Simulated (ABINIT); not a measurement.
# LiTaO3 (R3c): G0W0 with ABINIT, start to end

Wanted: ground state, empty states, screening and self-energy for LiTaO3 (R3c).

Calculated with ABINIT 10.8.3; PBE and many-body steps on it, plane waves.

## Step 1: The starting structure

The structure is trigonal, space group R3c (No. 161). The conventional cell has a = 5.154 Å, b = 5.154 Å, c = 13.783 Å, α = 90.00°, β = 90.00°, γ = 120.00°. Nearest to Li lie 6 O at 2.04 to 2.31 Å. Ta has 6 O at 1.91 to 2.07 Å nearest. O has 2 Ta at 1.91 to 2.07 Å and 2 Li at 2.04 to 2.31 Å nearest. Farther neighbours and most contacts between anions are not listed.

The cell and positions come from the Crystallography Open Database and are kept as given unless a step says otherwise. Spin-orbit coupling is left out unless a step names it.

## Step 2: Ground state

This step: ABINIT 10.8.3; DFT, PBE, plane waves, norm-conserving pseudopotentials.

The ground-state density comes first.

run.abi

```
acell 3*1.0 Angstrom
rprim 
  2.576999999999 1.487831643701 4.594333333300
  -2.576999999999 1.487831643701 4.594333333300
  -0.000000000000 -2.975663287402 4.594333333300
ntypat 3
znucl 3 73 8
natom 10
typat 1 1 2 2 3 3 3 3 3 3
xred 
  0.280800000000 0.280800000000 0.280800000000
  0.780800000000 0.780800000000 0.780800000000
  0.000900000000 0.000900000000 0.000900000000
  0.500900000000 0.500900000000 0.500900000000
  0.119270000000 0.363700000000 0.726430000000
  0.726430000000 0.119270000000 0.363700000000
  0.363700000000 0.726430000000 0.119270000000
  0.226430000000 0.863700000000 0.619270000000
  0.863700000000 0.619270000000 0.226430000000
  0.619270000000 0.226430000000 0.863700000000
pp_dirpath "pseudos"
pseudos "Li.upf, Ta.upf, O.upf"
ecut 36
ngkpt 6 6 6
nshiftk 1
shiftk 0 0 0
kptopt 1
chksymbreak 0
nband 43
occopt 1
tolvrs 1e-10
nstep 60
prtwf 0
indata_prefix "in"
outdata_prefix "out"
tmpdata_prefix "tmp"
```

Command:

```
> OMP_NUM_THREADS=1 mpirun -n 8 abinit run.abi > log
```

Numbers of over 12 decimals in the logs are rounded to 6 here.

The program printed:

```text
.Version 10.8.3 of ABINIT. v10.8.2 released Aug 2026.

 Symmetries : space group R3 c (#161); Bravais hR (rhombohedral)
================================================================================
 Values of the parameters that define the memory need of the present run
     intxc =       0    ionmov =       0      iscf =       7    lmnmax =       8
     lnmax =       8     mgfft =      60  mpssoang =       4    mqgrid =    3001
     natom =      10  nloc_mem =       1    nspden =       1   nspinor =       1
    nsppol =       1      nsym =       6    n1xccc =    2501    ntypat =       3
    occopt =       1   xclevel =       2
-    mband =          43        mffmem =           1         mkmem =           4
       mpw =        7382          nfft =      216000          nkpt =          32
================================================================================
  Rough estimation (10% accuracy) of disk space for files :
================================================================================

--------------------------------------------------------------------------------
------------- Echo of variables that govern the present computation ------------
--------------------------------------------------------------------------------
 -outvars: echo values of preprocessed input variables --------
            acell      1.8897261259E+00  1.8897261259E+00  1.8897261259E+00 Bohr

      chksymbreak           0
             ecut      3.60000000E+01 Hartree
-          fftalg         312

              ixc     -101130
              kpt      0.00000000E+00  0.00000000E+00  0.00000000E+00
                       1.66666667E-01  0.00000000E+00  0.00000000E+00
                       3.33333333E-01  0.00000000E+00  0.00000000E+00
                       5.00000000E-01  0.00000000E+00  0.00000000E+00
                       1.66666667E-01  1.66666667E-01  0.00000000E+00
                       3.33333333E-01  1.66666667E-01  0.00000000E+00
                       5.00000000E-01  1.66666667E-01  0.00000000E+00
                      -3.33333333E-01  1.66666667E-01  0.00000000E+00
                      -1.66666667E-01  1.66666667E-01  0.00000000E+00
   [... 21 further rows ...]
                      -3.33333333E-01  5.00000000E-01  3.33333333E-01
                       5.00000000E-01  5.00000000E-01  5.00000000E-01
         kptrlatt        6    0    0      0    6    0      0    0    6
          kptrlen      5.84378907E+01
P           mkmem           4
            natom          10
            nband          43
            ngfft          60      60      60
             nkpt          32
            nstep          60
             nsym           6
           ntypat           3
              occ      2.000000  2.000000  2.000000  2.000000  2.000000  2.000000
                       2.000000  2.000000  2.000000  2.000000  2.000000  2.000000
                       2.000000  2.000000  2.000000  2.000000  2.000000  2.000000
                       2.000000  2.000000  2.000000  2.000000  2.000000  2.000000
                       2.000000  2.000000  2.000000  2.000000  2.000000  2.000000
                       2.000000  2.000000  2.000000  2.000000  0.000000  0.000000
                       0.000000  0.000000  0.000000  0.000000  0.000000  0.000000
                       0.000000
            prtwf           0
            rprim      2.5770000000E+00  1.4878316437E+00  4.5943333333E+00
[...]
spgroup         161

           tolvrs      1.00000000E-10

             xred      2.8080000000E-01  2.8080000000E-01  2.8080000000E-01
[...]
znucl        3.00000   73.00000    8.00000

================================================================================

 chkinp: Checking input parameters for consistency.

================================================================================
== DATASET  1 ==================================================================
-   mpi_nproc: 8, omp_nthreads: 1 (-1 if OMP is not activated)

--- !DatasetInfo
iteration_state: {dtset: 1, }
dimensions: {natom: 10, nkpt: 32, mband: 43, nsppol: 1, nspinor: 1, nspden: 1, mpw: 7382, }
cutoff_energies: {ecut:  36.0, pawecutdg:  -1.0, }
electrons: {nelect:   6.80000000E+01, charge:   0.00000000E+00, occopt:   1.00000000E+00, tsmear:   1.00000000E-02, }

 Real(R)+Recip(G) space primitive vectors, cartesian coordinates (Bohr,Bohr^-1):
 R(1)=  4.8698242  2.8115943  8.6820317  G(1)=  0.1026731  0.0592783  0.0383935
 R(2)= -4.8698242  2.8115943  8.6820317  G(2)= -0.1026731  0.0592783  0.0383935
 R(3)=  0.0000000 -5.6231887  8.6820317  G(3)=  0.0000000 -0.1185567  0.0383935
 Unit cell volume ucvol=  7.1324472E+02 bohr^3
 Angles (23,13,12)=  5.61709503E+01  5.61709503E+01  5.61709503E+01 degrees

 getcut: wavevector=  0.0000  0.0000  0.0000  ngfft=  60  60  60
         ecut(hartree)=     36.000   => boxcut(ratio)=   2.14780

--- Pseudopotential description ------------------------------------------------
- Li Generated using ONCVPSP code by D. R. Hamann
-  3.00000   3.00000  171031                  znucl, zion, pspdat
12 -101130 1 -1 1944                          pspcod,pspxc,lmax,lloc,mmax
     nproj     2     2     0     0
  pspatm : epsatm=    2.74360059
         --- l  ekb(1:nproj) -->
[...]
sigma(3 3)= -1.01569047E-04  sigma(2 1)=  0.00000000E+00

--- !ResultsGS
iteration_state: {dtset: 1, }
comment   : Summary of ground state results
lattice_vectors:
- [  4.8698242,   2.8115943,   8.6820317, ]
- [ -4.8698242,   2.8115943,   8.6820317, ]
- [ -0.0000000,  -5.6231887,   8.6820317, ]
lattice_lengths: [  10.34398,   10.34398,   10.34398, ]
lattice_angles: [ 56.171,  56.171,  56.171, ] # degrees, (23, 13, 12)
lattice_volume:   7.1324472E+02
convergence: {deltae:  2.160E-12, res2:  5.121E-11, residm:  1.982E-04, diffor: null, }
etotal    :  -2.44361160E+02
entropy   :   0.00000000E+00
fermie    :   1.58381144E-01
cartesian_stress_tensor: # hartree/bohr^3
- [ -9.90638594E-05,   0.00000000E+00,   0.00000000E+00, ]
- [  0.00000000E+00,  -9.90638594E-05,   0.00000000E+00, ]
- [  0.00000000E+00,   0.00000000E+00,  -1.01569047E-04, ]
pressure_GPa:   2.9391E+00
xred      :
- [  2.8080E-01,   2.8080E-01,   2.8080E-01, Li]
- [  7.8080E-01,   7.8080E-01,   7.8080E-01, Li]
- [  9.0000E-04,   9.0000E-04,   9.0000E-04, Ta]
- [  5.0090E-01,   5.0090E-01,   5.0090E-01, Ta]
- [  1.1927E-01,   3.6370E-01,   7.2643E-01,  O]
- [  7.2643E-01,   1.1927E-01,   3.6370E-01,  O]
- [  3.6370E-01,   7.2643E-01,   1.1927E-01,  O]
- [  2.2643E-01,   8.6370E-01,   6.1927E-01,  O]
- [  8.6370E-01,   6.1927E-01,   2.2643E-01,  O]
- [  6.1927E-01,   2.2643E-01,   8.6370E-01,  O]
cartesian_forces: # hartree/bohr
- [  2.57612857E-19,   2.71106025E-20,   9.29896107E-04, ]
- [  7.95034024E-20,  -2.86972698E-19,   9.29896107E-04, ]
- [ -4.72198983E-19,   4.94803476E-20,  -2.34702297E-03, ]
- [  3.17700795E-19,   4.94803476E-20,  -2.34702297E-03, ]
- [ -2.62129299E-03,   8.63244335E-04,   4.72375621E-04, ]
- [  5.63054971E-04,  -2.70172849E-03,   4.72375621E-04, ]
- [  2.05823802E-03,   1.83848415E-03,   4.72375621E-04, ]
- [ -2.05823802E-03,   1.83848415E-03,   4.72375621E-04, ]
- [  2.62129299E-03,   8.63244335E-04,   4.72375621E-04, ]
- [ -5.63054971E-04,  -2.70172849E-03,   4.72375621E-04, ]
force_length_stats: {min:   9.29896107E-04, max:   2.79991187E-03, mean:   2.33533094E-03, }

 Integrated electronic density in atomic spheres:
 ------------------------------------------------
 Atom  Sphere_radius  Integrated_density
[...]
================================================================================

 ----iterations are completed or convergence reached----

 Mean square residual over all n,k,spin=   49.301E-08; max=  19.815E-05
 reduced coordinates (array xred) for   10 atoms
[...]
0.363700000000      0.726430000000      0.119270000000
       0.226430000000      0.863700000000      0.619270000000
       0.863700000000      0.619270000000      0.226430000000
       0.619270000000      0.226430000000      0.863700000000
 rms dE/dt=  1.3357E-02; max dE/dt=  2.0379E-02; dE/dt below (all hartree)
    1      -0.008071192050     -0.008071192050     -0.008071192050
    2      -0.008071192050     -0.008071192050     -0.008071192050
    3       0.020379123377      0.020379123377      0.020379123377
    4       0.020379123377      0.020379123377      0.020379123377
    5       0.006239158560     -0.019291313661      0.000755201080
    6       0.000755201080      0.006239158560     -0.019291313661
    7      -0.019291313661      0.000755201080      0.006239158560
    8       0.000755201080     -0.019291313661      0.006239158560
    9      -0.019291313661      0.006239158560      0.000755201080
   10       0.006239158560      0.000755201080     -0.019291313661

 cartesian coordinates (angstrom) at end:
[...]
cartesian forces (hartree/bohr) at end:
[...]
frms,max,avg= 1.4116596E-03 2.7017285E-03   0.000E+00  0.000E+00 -2.529E-07 h/b

 cartesian forces (eV/Angstrom) at end:
[...]
6      0.028953    -0.138928     0.024291
    7      0.105839     0.094539     0.024291
    8     -0.105839     0.094539     0.024291
    9      0.134792     0.044390     0.024291
   10     -0.028953    -0.138928     0.024291
 frms,max,avg= 7.2590456E-02 1.3892846E-01   0.000E+00  0.000E+00 -1.300E-05 e/A
 length scales=  1.889726125908  1.889726125908  1.889726125908 bohr
              =  1.000000000000  1.000000000000  1.000000000000 angstroms
 prteigrs : about to open file out_EIG
 Fermi (or HOMO) energy (hartree) =   0.15838   Average Vxc (hartree)=  -0.40482
 Eigenvalues (hartree) for nkpt=  32  k points:
 kpt#   1, nband= 43, wtk=  0.00463, kpt=  0.0000  0.0000  0.0000 (reduced coord)
  -2.30126   -2.30110   -1.40782   -1.40772   -1.07567   -1.07567   -1.07447   -1.07149
  -1.07149   -1.06957   -0.47852   -0.44571   -0.44571   -0.40984   -0.40433   -0.40433
  -0.01471   -0.01263   -0.01263    0.00109    0.00109    0.01163    0.07386    0.07386
   0.08025    0.11075    0.13023    0.13377    0.13377    0.14047    0.14047    0.14473
   0.15764    0.15764    0.30279    0.30279    0.31527    0.37741    0.37741    0.39748
   0.41669    0.48910    0.48912
 prteigrs : prtvol=0 or 1, do not print more k-points.

--- !EnergyTerms
iteration_state     : {dtset: 1, }
comment             : Components of total free energy in Hartree
kinetic             :  1.11117725473587E+02
hartree             :  5.24055028433359E+01
xc                  : -5.82054013775683E+01
Ewald energy        : -1.64799577323242E+02
psp_core            :  8.20222190936656E+00
local_psp           : -1.77684031923946E+02
non_local_psp       : -1.53975996413853E+01
total_energy        : -2.44361160039853E+02
total_energy_eV     : -6.64940590936043E+03
band_energy         : -3.01051285497031E+01

 Cartesian components of stress tensor (hartree/bohr^3)
  sigma(1 1)= -9.90638594E-05  sigma(3 2)=  0.00000000E+00
  sigma(2 2)= -9.90638594E-05  sigma(3 1)=  0.00000000E+00
  sigma(3 3)= -1.01569047E-04  sigma(2 1)=  0.00000000E+00

-Cartesian components of stress tensor (GPa)         [Pressure=  2.9391E+00 GPa]
- sigma(1 1)= -2.91455937E+00  sigma(3 2)=  0.00000000E+00
- sigma(2 2)= -2.91455937E+00  sigma(3 1)=  0.00000000E+00
- sigma(3 3)= -2.98826454E+00  sigma(2 1)=  0.00000000E+00

== END DATASET(S) ==============================================================
================================================================================

 -outvars: echo values of variables after computation  --------
           etotal     -2.4436116004E+02
            nband          43
             nkpt          32
          spgroup         161
 [... the other variables as echoed above ...]

 Calculation completed.
```

The job ended after 84 s (8 MPI ranks of Arm Neoverse V2, shared host; peak memory 1.1 GiB).

Numbers from this step:

- total energy: -6649.4059 eV
- gap: 3.930 eV
- k of the valence top: 0.1667, 0.1667, 0.1667
- k of the conduction bottom: 0, 0, 0
- least direct gap: 3.950 eV
- pressure: 2.939 GPa

The gap is indirect, with the least direct gap 0.02 eV higher.

The cutoff was set for levels, not for stress, so the pressure can be off by some GPa.

[end of part 1 of 3]

[Paths, hosts, dates, memory and timing lines, banners, echoed tables and standing remarks are left out of the program output.]

[Logs are printed without paths, hosts, clocks, repeated set-up lines and the standing remarks that a program may print on its own settings, such as how far it seeks lower states.]

[Runs of the session that timed out or met a known fault of the program may be left out.]

[Hosts, paths, dates, database ids (printed as entryN), source tags and the programs' standing remarks are cut or masked in the printed files.]

[G0W0 gaps are taken among the corrected bands and points alone; a level outside them can change the order at an edge.]

[Where the unnamed code stands beside ABINIT at settings called matched, ABINIT's density can come from a denser mesh and the files from another edition; pairs whose starting gaps differed by over 0.03 eV were left out, so agreement reads better than it is.]
